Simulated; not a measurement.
**Collinear magnetic orders of MnBi2Te4**

Wanted: the moments of MnBi2Te4 and the energy of each order that was tried.

Calculated with an electronic-structure code; PBEsol with U = 4 eV on Mn d; plane-wave spin-polarised DFT, collinear, default PAW files, self-consistent single point.

## Step 1: The starting structure

It takes space group R-3m (No. 166, trigonal). The conventional cell has a = 4.334 Å, b = 4.334 Å, c = 40.910 Å, α = 90.00°, β = 90.00°, γ = 120.00°. Nearest to Mn lie 6 Te at 2.97 Å. Bi has 6 Te at 3.03 to 3.30 Å nearest. Te has 3 Bi at 3.03 Å nearest. Te has 3 Mn at 2.97 Å and 3 Bi at 3.30 Å nearest. Farther neighbours and most contacts between anions are not listed.

Coordinates:

```cif
data_structure
_symmetry_space_group_name_H-M 'R-3m:H'
_symmetry_Int_Tables_number 166
_cell_length_a 4.3337
_cell_length_b 4.3337
_cell_length_c 40.9103
_cell_angle_alpha 90.000
_cell_angle_beta 90.000
_cell_angle_gamma 120.000
_cell_volume 665.40
loop_
_atom_site_label
_atom_site_type_symbol
_atom_site_symmetry_multiplicity
_atom_site_Wyckoff_symbol
_atom_site_fract_x
_atom_site_fract_y
_atom_site_fract_z
_atom_site_occupancy
Mn1 Mn 3 a 0.00000 0.00000 0.00000 1
Bi1 Bi 6 c 0.66667 0.33333 0.75823 1
Te1 Te 6 c 0.33333 0.66667 0.79997 1
Te2 Te 6 c 0.33333 0.66667 0.96107 1
```

## Step 2: Start 1: ferro +

A self-consistent run from these starting moments shows which magnetic state they lead to.

All moments start parallel, the simplest order.

The input, input.yaml:

```yaml
crystal:
  lattice:
    - [2.16685, 1.2510314308, 13.6367666667]
    - [-2.16685, 1.2510314308, 13.6367666667]
    - [0.0, -2.5020628616, 13.6367666667]
  atoms:
    - { symbol: Mn, position: [0.0, 0.0, 0.0], spin: 4.5 }
    - { symbol: Bi, position: [0.4249, 0.4249, 0.4249] }
    - { symbol: Bi, position: [0.5751, 0.5751, 0.5751] }
    - { symbol: Te, position: [0.1333, 0.1333, 0.1333] }
    - { symbol: Te, position: [0.8667, 0.8667, 0.8667] }
    - { symbol: Te, position: [0.2944, 0.2944, 0.2944] }
    - { symbol: Te, position: [0.7056, 0.7056, 0.7056] }
magnetization:
  spin_polarized: true
kpoints:
  mp_grid: { grid: [8, 8, 8] }
hamiltonian:
  xc: pbesol
  hubbard:
    sites: [{ species: Mn, l: d, u_eff: 4.0 }]
    projectors: ortho-atomic
scf:
  occupations: { method: fermi_dirac, width: 0.1 }
checkpoint:
  write: ground.run
  compress: false
  write_wavefunctions: false
  write_every: 100000
output:
  write_density: true
  write_potential: true
  elf: true
  volumetric_format: npy
```

On the command line:

```
$ dft run input.yaml --threads 4 --pin off --max-ram 15360MiB --backend cpu --events-out ev --progress --plain --runs-dir out
```

Numbers of over 12 decimals in the logs are rounded to 6 here.

Log:

```text
basis.fft_grid_basis auto: the FFT boxes are laid along the combinations [[1, -1, 0], [0, 1, 0], [0, -1, 1]] of the cell's own vectors, 4.334, 13.864 and 4.334 Å long. The dense box has 30×96×30 points. Along the cell's own vectors, as sized, it would have 96×96×96, 10.24 times as many. Of the 12 symmetry operations that the crystal satisfies within crystal.symmetry.tolerance (time reversal apart; of a slab, those th [...]
Engine: dft, aarch64-unknown-linux-gnu
Pseudopotentials: kind: paw
Pseudopotential: Mn, paw, valence charge 15, recommended cutoff 420 eV (normal), Mn.paw
Pseudopotential: Bi, paw, valence charge 15, recommended cutoff 420 eV (normal), Bi.paw
Pseudopotential: Te, paw, valence charge 16, recommended cutoff 420 eV (normal), Te.paw
Functional definition: PBEsol
  exchange = pbesol_x
  correlation = pbesol_c
Crystal: 7 atoms, lattice volume = 221.799 Å³
Basis set: ecut = 420 eV, 4341 PW (Γ), FFT grids on a1−a2, a2, −a2+a3
Bands: 69, of which v1, the nominal top of the filled ones, is band 55 counted from 1 (54 counted from 0)
Symmetry: 12 space group operations
Space group: R-3m (ITA 166), of the structure as read, at distance tolerance 6.1e-5 Å
Magnetic group: BNS 166.97 (UNI 1327), of the structure as read, at distance tolerance 6.1e-5 Å
k-points: 65 of 512
Non-local potential: Mn, projectors of the file, l = 0: 3, l = 1: 2, l = 2: 3, l = 3: 1
Non-local potential: Bi, projectors of the file, l = 0: 2, l = 1: 2, l = 2: 2, l = 3: 2
Non-local potential: Te, projectors of the file, l = 0: 2, l = 1: 2, l = 2: 2, l = 3: 2
PAW form: soft (Blöchl's): semilocal exchange-correlation on the pseudo side does not see the compensation charge
PAW frozen core: Mn, regenerated for the run's functional, and the local potential with it (the file was generated under x = pbe(κ = 0.804, μ = 0.219515), c = pbe(β = 0.066725))
PAW frozen core: Bi, regenerated for the run's functional, and the local potential with it (the file was generated under x = pbe(κ = 0.804, μ = 0.219515), c = pbe(β = 0.066725))
PAW frozen core: Te, regenerated for the run's functional, and the local potential with it (the file was generated under x = pbe(κ = 0.804, μ = 0.219515), c = pbe(β = 0.066725))
PAW one-centre angular grid: Mn, 590 points (default); XC on 64 Gauss nodes
PAW one-centre angular grid: Bi, 590 points (default); XC on 64 Gauss nodes
PAW one-centre angular grid: Te, 590 points (default); XC on 64 Gauss nodes
Initial density: superposition of atomic densities (chi_scale 0.1, normalization cell, long waves kept whole (reshape's long-wave potential 1.04 eV rms))
Starting moments: Σ|m| = 4.5 μB on 1 of 7 sites
Initial wavefunctions: pseudopotential atomic-orbital guess
Functional: x = pbesol(κ = 0.804, μ = 0.123457), c = pbesol(β = 0.046)
SCF iter   1: F=—  HF=-55970.212069 eV  |F-HF|=—  |Δ(HF+E_count)|=         —  Δρ=2.04e-1 (↑3.33e-2 ↓2.04e-1)  dr2=4.15e2  dr2_m=1.60e1  M=0.681 μB ∫|m|=0.910 μB  β_m=0.30  ethr=3.10e-3  ⟨swp⟩=9.4  Hψ=38894  notcnv=0  defer=24
preconditioner: auto → Kerker (q_TF=auto, 2.424 Å⁻¹)  [metal: Δε(μ)=0.004 eV  Ē_g=8.936 eV  σ=0.100 eV  W_gap=0.01  n_scr=58 (ndim 8)  ℏωp=16.0 eV  f_vac=0.007  D(μ)=5.42/eV (n_scr^D=44)]
spin=Collinear: Kerker preconditioning applied to the charge; magnetization (m = ρ↑ − ρ↓) channel mixes plain (no charge-response kernel on spin).
SCF iter   2: F=—  HF=-55963.545018 eV  |F-HF|=—  |Δ(HF+E_count)|=    6.67e0  Δρ=6.18e-2 (↑4.59e-2 ↓6.18e-2)  dr2=2.69e1  dr2_m=6.01e-1  M=4.980 μB ∫|m|=4.982 μB  β_m=1.00  ethr=3.10e-3  ⟨swp⟩=4.5  Hψ=22333  notcnv=0  defer=463
preconditioner: auto → Resta (q_TF=auto, 2.424 Å⁻¹)  ε∞=4.4  [insulator: Δε(μ)=0.269 eV  Ē_g=8.677 eV  σ=0.100 eV  W_gap=0.59  n_scr=58 (ndim 8)  ℏωp=16.0 eV  f_vac=0.004  D(μ)=0.27/eV (n_scr^D=2)  ε∞_Penn≈4.4]
spin=Collinear: Resta preconditioning applied to the charge; magnetization (m = ρ↑ − ρ↓) channel mixes plain (no charge-response kernel on spin).
SCF iter   3: F=—  HF=-55959.028560 eV  |F-HF|=—  |Δ(HF+E_count)|=    4.52e0  Δρ=3.33e-2 (↑9.85e-3 ↓3.33e-2)  dr2=3.72e0  dr2_m=3.60e-1  M=5.001 μB ∫|m|=5.055 μB  β_m=1.00  ethr=3.10e-3  ⟨swp⟩=4.5  Hψ=21957  notcnv=0  defer=294
SCF iter   4: F=—  HF=-55958.378348 eV  |F-HF|=—  |Δ(HF+E_count)|=   6.50e-1  Δρ=1.17e-2 (↑4.85e-3 ↓1.17e-2)  dr2=7.58e-1  dr2_m=6.44e-2  M=5.000 μB ∫|m|=5.079 μB  β_m=0.30  ethr=3.10e-3  ⟨swp⟩=3.3  Hψ=19899  notcnv=0  defer=307
Mixer restart at iter 4: flushing history
spin-set hold released at iteration 4 (site moments contracting): the magnetisation degrees of freedom join the quasi-Newton model from the next iteration; the mixer history was flushed
SCF iter   5: F=—  HF=-55958.607555 eV  |F-HF|=—  |Δ(HF+E_count)|=   2.29e-1  Δρ=7.54e-3 (↑5.24e-3 ↓7.54e-3)  dr2=1.83e-1  dr2_m=5.94e-2  M=5.001 μB ∫|m|=5.064 μB  β_m=0.57  ethr=6.96e-4  ⟨swp⟩=2.9  Hψ=12178  notcnv=0  defer=304
SCF iter   6: F=—  HF=-55958.883517 eV  |F-HF|=—  |Δ(HF+E_count)|=   2.76e-1  Δρ=4.35e-3 (↑2.30e-3 ↓4.35e-3)  dr2=2.71e-1  dr2_m=1.35e-2  M=5.000 μB ∫|m|=5.091 μB  β_m=0.66  ethr=1.68e-4  ⟨swp⟩=3.1  Hψ=18061  notcnv=0  defer=308
SCF iter   7: F=—  HF=-55958.898016 eV  |F-HF|=—  |Δ(HF+E_count)|=   1.45e-2  Δρ=1.02e-3 (↑6.33e-4 ↓1.02e-3)  dr2=1.27e-2  dr2_m=1.01e-4  M=5.001 μB ∫|m|=5.082 μB  β_m=0.62  ethr=1.68e-4  ⟨swp⟩=2.6  Hψ=11791  notcnv=0  defer=301
SCF iter   8: F=—  HF=-55958.896173 eV  |F-HF|=—  |Δ(HF+E_count)|=   1.84e-3  Δρ=6.01e-4 (↑6.01e-4 ↓2.35e-4)  dr2=7.90e-4  dr2_m=1.81e-4  M=5.001 μB ∫|m|=5.081 μB  β_m=0.66  ethr=1.16e-5  ⟨swp⟩=2.0  Hψ=17471  notcnv=0  defer=297
SCF iter   9: F=—  HF=-55958.896412 eV  |F-HF|=—  |Δ(HF+E_count)|=   2.38e-4  Δρ=1.53e-4 (↑1.53e-4 ↓1.06e-4)  dr2=1.87e-4  dr2_m=5.38e-6  M=5.001 μB ∫|m|=5.081 μB  β_m=0.83  ethr=7.25e-7  ⟨swp⟩=2.0  Hψ=15559  notcnv=0  defer=297
SCF iter  10: F=—  HF=-55958.896497 eV  |F-HF|=—  |Δ(HF+E_count)|=   8.52e-5  Δρ=3.53e-5 (↑3.34e-5 ↓3.53e-5)  dr2=1.95e-5  dr2_m=4.87e-8  M=5.001 μB ∫|m|=5.081 μB  β_m=0.90  ethr=1.72e-7  ⟨swp⟩=2.0  Hψ=10477  notcnv=0  defer=297
SCF iter  11: F=—  HF=-55958.896505 eV  |F-HF|=—  |Δ(HF+E_count)|=   8.49e-6  Δρ=1.93e-5 (↑1.93e-5 ↓1.03e-5)  dr2=1.86e-6  dr2_m=7.12e-8  M=5.001 μB ∫|m|=5.081 μB  β_m=0.95  ethr=1.79e-8  ⟨swp⟩=2.3  Hψ=13218  notcnv=0  defer=297
SCF iter  12: F=—  HF=-55958.896506 eV  |F-HF|=—  |Δ(HF+E_count)|=   6.73e-7  Δρ=5.01e-6 (↑5.01e-6 ↓3.57e-6)  dr2=1.67e-7  dr2_m=2.59e-9  M=5.001 μB ∫|m|=5.081 μB  β_m=0.97  ethr=1.71e-9  ⟨swp⟩=2.0  Hψ=13952  notcnv=0  defer=297
SCF iter  13: F=-55958.896506 eV  HF=-55958.896506 eV  |F-HF|=4.71e-9  |Δ(HF+E_count)|=   8.03e-8  Δρ=8.42e-7 (↑8.19e-7 ↓8.42e-7)  dr2=1.53e-8  dr2_m=1.23e-11  M=5.001 μB ∫|m|=5.081 μB  ethr=9.17e-11  ⟨swp⟩=13.1  Hψ=35087  notcnv=0
SCF 1 converged in 13 iterations: F = -55958.896506 eV  dr2 = 1.53e-8
  greatest PAW one-centre occupation: 1.003 electrons in one spin orbital (limit 2), on the Mn atom at site 0 (counted from 0), in its partial waves of l = 1
SCF converged after 13 iterations
Magnetization: 5.0009 μB (57.0005 up, 51.9995 down)
Absolute magnetization: 5.0848 μB (∫|ρ↑−ρ↓|, with the PAW one-centre terms)
Spin contamination: 0.0347 ħ² per cell (⟨S²⟩ above its minimum at these occupations)
Per-site moments (μB) at R_I (Å): [(4.611129, 1.223481), (0.025053, 1.249492), (0.025053, 1.249492), (0.021465, 1.249492), (0.021465, 1.249492), (-0.010745, 1.223481), (-0.010745, 1.223481)]
Free energy (F): -55958.896506 eV
Harris-Foulkes:  -55958.896506 eV  (|F-HF|=4.71e-9)
Internal energy: -55958.892134 eV  (E = F + TS)
E sigma→0 (E₀):  -55958.894320 eV
Entropy (-TS):   -0.004372 eV (-0.625 meV/atom)
Fermi energy:    9.536517 eV
--- Per-component energies (eV) ---
  E_band       = -1583.755406
  E_kinetic    = 1622.702652
  E_local      = -10923.700408  (includes V_loc(G=0)·N_el)
  E_nonlocal   = 149.334420
  E_hartree    = 5413.096581
  E_xc         = -903.883370
  E_vxc        = -845.735034  (∫ρ·V_xc dr)
  E_hubbard    = 0.584771  (on-site DFT+U / exact-exchange correction)
  E_vhub       = -9.381246  (the Hubbard potential's part of the band-sum identity)
  E_paw        = -40634.574121  (= ΣΔE_a)
  E_vpaw       = -2403.167290  (= ΣTr[D̂ρ^β])
  E_aug_tail   = -0.001647  (compensation charges beyond the density's cutoff)
  E_ewald      = -10684.299428
  E_core_change = 1.848416  (= ΣΔE_core)
  E_smearing   = -0.004372  (= −TS)
  E_closure    = 0.000000  (closes the sum)
  Σ components = -55958.896506   (vs F -55958.896506, Δ=0.00e0)
--- Band table (eV; the first three rows and the last of 130) ---
  k-point 0 ↑: bands = [... 51 lower, 7.7598, 8.5494, 8.5494, 8.7588, 8.7588, 9.3276, 9.7546, 10.5939, ... 10 higher]
  k-point 1 ↑: bands = [... 51 lower, 7.9589, 8.2068, 8.2921, 8.5582, 8.9198, 8.9727, 10.3255, 10.5665, ... 10 higher]
  k-point 2 ↑: bands = [... 51 lower, 7.2415, 7.5276, 8.0380, 8.1544, 8.7014, 8.7419, 10.3624, 11.0538, ... 10 higher]
  k-point 64 ↓: bands = [... 51 lower, 9.0757, 10.1633, 10.4653, 10.4653, 10.5873, 10.6267, 10.6267, 11.6194, ... 10 higher]
Occupation matrices written to <dir>
```

It took 68 s on 4 threads of Arm Neoverse V1, shared host; peak memory 1.9 GiB; 4.5 min of CPU time.

Site moment by atom:

```
atom  site moment (μB)
 Mn1              4.61
 Bi2              0.03
 Bi3              0.03
 Te4              0.02
 Te5              0.02
 Te6             -0.01
 Te7             -0.01
```

The run ends ferromagnetic, with moments up to 4.61 μB.

Spin density in the ac plane of the conventional cell at fractional y = 0.000, with atoms of Mn and Bi and Te within 0.2 Å of it.

Values in e/Å³, 24 rows by 14 columns, each cell a mean:
```
1.5 0.7 0.2 0.1 0.0 0.0 0.0 0.0 0.0 0.0 0.0 0.1 0.4 1.1
0.0 0.0 0.0 0.0 0.0 0.0 0.0 0.0 0.0 0.0 0.0 0.0 0.0 0.0
0.0 0.0 0.0 0.0 0.0 0.0 0.0 0.0 0.0 0.0 0.0 0.0 0.0 0.0
0.0 0.0 0.0 0.0 0.0 0.0 0.0 0.0 0.0 0.0 0.0 0.0 0.0 0.0
0.0 0.0 0.0 0.0 0.0 0.0 0.0 0.0 0.0 0.0 0.0 0.0 0.0 0.0
0.0 0.0 0.0 0.0 0.0 0.0 0.0 0.0 0.0 0.0 0.0 0.0 0.0 0.0
0.0 0.0 0.0 0.0 0.0 0.0 0.0 0.0 0.0 0.0 0.0 0.0 0.0 0.0
0.0 0.0 0.0 0.0 0.0 0.0 0.0 0.0 0.0 0.0 0.0 0.0 0.0 0.0
0.0 0.0 0.0 0.0 0.0 0.0 0.0 0.0 0.0 0.0 0.0 0.0 0.0 0.0
0.0 0.0 0.0 0.0 0.0 0.0 0.0 0.0 0.0 0.0 0.0 0.0 0.0 0.0
0.0 0.0 0.0 0.0 0.0 0.0 0.0 0.0 0.0 0.0 0.0 0.0 0.0 0.0
0.0 0.0 0.0 0.0 0.0 0.0 0.0 0.0 0.0 0.0 0.0 0.0 0.0 0.0
0.0 0.0 0.0 0.0 0.0 0.0 0.0 0.0 0.0 0.0 0.0 0.0 0.0 0.0
0.0 0.0 0.0 0.0 0.0 0.0 0.0 0.0 0.0 0.0 0.0 0.0 0.0 0.0
0.0 0.0 0.0 0.0 0.0 0.0 0.0 0.0 0.0 0.0 0.0 0.0 0.0 0.0
0.0 0.0 0.0 0.0 0.0 0.0 0.0 0.0 0.0 0.0 0.0 0.0 0.0 0.0
0.0 0.0 0.0 0.0 0.0 0.0 0.0 0.0 0.0 0.0 0.0 0.0 0.0 0.0
0.0 0.0 0.0 0.0 0.0 0.0 0.0 0.0 0.0 0.0 0.0 0.0 0.0 0.0
0.0 0.0 0.0 0.0 0.0 0.0 0.0 0.0 0.0 0.0 0.0 0.0 0.0 0.0
0.0 0.0 0.0 0.0 0.0 0.0 0.0 0.0 0.0 0.0 0.0 0.0 0.0 0.0
0.0 0.0 0.0 0.0 0.0 0.0 0.0 0.0 0.0 0.0 0.0 0.0 0.0 0.0
0.0 0.0 0.0 0.0 0.0 0.0 0.0 0.0 0.0 0.0 0.0 0.0 0.0 0.0
0.0 0.0 0.0 0.0 0.0 0.0 0.0 0.0 0.0 0.0 0.0 0.0 0.0 0.0
2.3 1.1 0.3 0.1 0.0 0.0 0.0 0.0 0.0 0.0 0.0 0.1 0.6 1.8
```
Columns run along a (4.3 Å), rows up along c (40.9 Å), edges of the conventional cell, whose origin can differ from the input's. Atoms in or near the plane, at fractional coordinates: Mn at (0.00, 0.00), Bi at (0.00, 0.42), Bi at (0.00, 0.58), Te at (0.00, 0.13), Te at (0.00, 0.87), Te at (0.00, 0.29), Te at (0.00, 0.71).

Valence density in the ac plane of the conventional cell at fractional y = 0.000, with atoms of Mn and Bi and Te within 0.2 Å of it. It is the smooth field of the valence electrons, not physical close to the nuclei.

Values in units of 1e0 e/Å³, 24 rows by 14 columns, each cell a mean:
```
4.6 2.3 0.6 0.2 0.1 0.2 0.2 0.2 0.2 0.2 0.2 0.3 1.1 3.5
0.0 0.0 0.0 0.1 0.1 0.2 0.2 0.2 0.2 0.1 0.1 0.1 0.0 0.0
2.1 1.3 0.5 0.3 0.2 0.2 0.2 0.2 0.2 0.2 0.2 0.3 0.8 1.8
6.7 3.9 1.2 0.4 0.2 0.1 0.1 0.0 0.1 0.1 0.2 0.6 2.2 5.5
0.0 0.0 0.1 0.1 0.1 0.2 0.2 0.2 0.2 0.1 0.1 0.1 0.0 0.0
0.0 0.0 0.1 0.1 0.1 0.2 0.3 0.3 0.2 0.2 0.1 0.1 0.0 0.0
4.2 2.5 0.8 0.3 0.2 0.1 0.1 0.1 0.1 0.1 0.2 0.4 1.4 3.4
4.7 2.8 0.9 0.3 0.2 0.1 0.1 0.1 0.1 0.1 0.2 0.5 1.6 3.8
0.0 0.0 0.1 0.1 0.1 0.2 0.2 0.3 0.2 0.2 0.1 0.1 0.0 0.0
1.6 1.2 0.6 0.2 0.1 0.1 0.1 0.1 0.1 0.1 0.2 0.3 0.8 1.5
3.9 2.9 1.3 0.4 0.2 0.1 0.1 0.1 0.1 0.2 0.3 0.7 2.0 3.5
0.0 0.0 0.0 0.1 0.1 0.1 0.2 0.2 0.2 0.1 0.1 0.1 0.0 0.0
0.1 0.1 0.1 0.1 0.1 0.2 0.2 0.2 0.2 0.1 0.1 0.1 0.1 0.1
4.5 3.3 1.5 0.5 0.2 0.1 0.1 0.1 0.1 0.2 0.3 0.8 2.3 4.0
1.0 0.7 0.4 0.2 0.1 0.1 0.2 0.2 0.2 0.1 0.2 0.2 0.5 0.9
0.0 0.0 0.1 0.1 0.1 0.2 0.2 0.2 0.2 0.2 0.1 0.1 0.1 0.0
6.2 3.6 1.1 0.4 0.2 0.1 0.1 0.1 0.1 0.2 0.3 0.6 2.0 5.1
2.6 1.6 0.6 0.3 0.2 0.1 0.1 0.1 0.1 0.1 0.2 0.3 0.9 2.2
0.0 0.0 0.1 0.1 0.1 0.2 0.3 0.3 0.3 0.2 0.1 0.1 0.0 0.0
0.1 0.1 0.1 0.1 0.1 0.1 0.2 0.2 0.2 0.1 0.1 0.1 0.1 0.1
7.7 4.5 1.4 0.4 0.2 0.1 0.1 0.0 0.1 0.1 0.3 0.7 2.5 6.3
1.1 0.7 0.3 0.2 0.2 0.2 0.2 0.2 0.2 0.2 0.2 0.3 0.5 0.9
0.0 0.0 0.0 0.1 0.1 0.2 0.2 0.2 0.2 0.1 0.1 0.1 0.0 0.0
7.2 3.5 0.8 0.2 0.1 0.2 0.2 0.2 0.2 0.1 0.2 0.4 1.7 5.5
```
Columns run along a (4.3 Å), rows up along c (40.9 Å), edges of the conventional cell, whose origin can differ from the input's. Atoms in or near the plane, at fractional coordinates: Mn at (0.00, 0.00), Bi at (0.00, 0.42), Bi at (0.00, 0.58), Te at (0.00, 0.13), Te at (0.00, 0.87), Te at (0.00, 0.29), Te at (0.00, 0.71).

ELF in the ac plane of the conventional cell at fractional y = 0.000, with atoms of Mn and Bi and Te within 0.2 Å of it. It is the smooth field of the valence electrons, not physical close to the nuclei.

Ten even steps from '_' (0.05) to '@' (0.59), each cell a mean:
```
++==--==**##%%%%%%##++----++
____..::==**####**++--..____
++**####**++======++####**++
==**%%%%##==..__::++%%%%##++
......--++%%@@@@@@##==::....
____..::==**####**++--..____
++**##%%**==::::--++##%%##**
++++##%%##==::..--**%%%%**++
____..--**%%%%%%%%##++::____
========++++******++++======
====++****++++++++******++--
____..--++########**==::____
____..--**##%%%%%%##++::..__
--==++**++++====++++++**++--
========++**######**++======
__....--++####%%##**==::..__
==++##@@%%++::..--**@@%%**==
****####**==::::--++**####**
____..::++**######**==..____
::::::--++##%%@@%%**==::::::
--++%%@@%%==..__::**@@@@**==
++******++++======++******++
____..::++**######**==::____
##++----++########**==--==**
```
Columns run along a (4.3 Å), rows up along c (40.9 Å), edges of the conventional cell, whose origin can differ from the input's. Atoms in or near the plane, at fractional coordinates: Mn at (0.00, 0.00), Bi at (0.00, 0.42), Bi at (0.00, 0.58), Te at (0.00, 0.13), Te at (0.00, 0.87), Te at (0.00, 0.29), Te at (0.00, 0.71).

(Continued in part 2 of 2.)

[Logs and program files are shortened in this print: banners, set-up blocks, solver, clock and traceback lines can be left out without a mark of their own.]

[Logs are printed without paths, hosts, clocks, repeated set-up lines and the standing remarks that a program may print on its own settings, such as how far it seeks lower states.]

[Hosts, paths, dates, database ids (printed as entryN), source tags and the programs' standing remarks are cut or masked in the printed files.]

[Where a cell is said to come from a database of computed structures, the database is the Materials Project.]
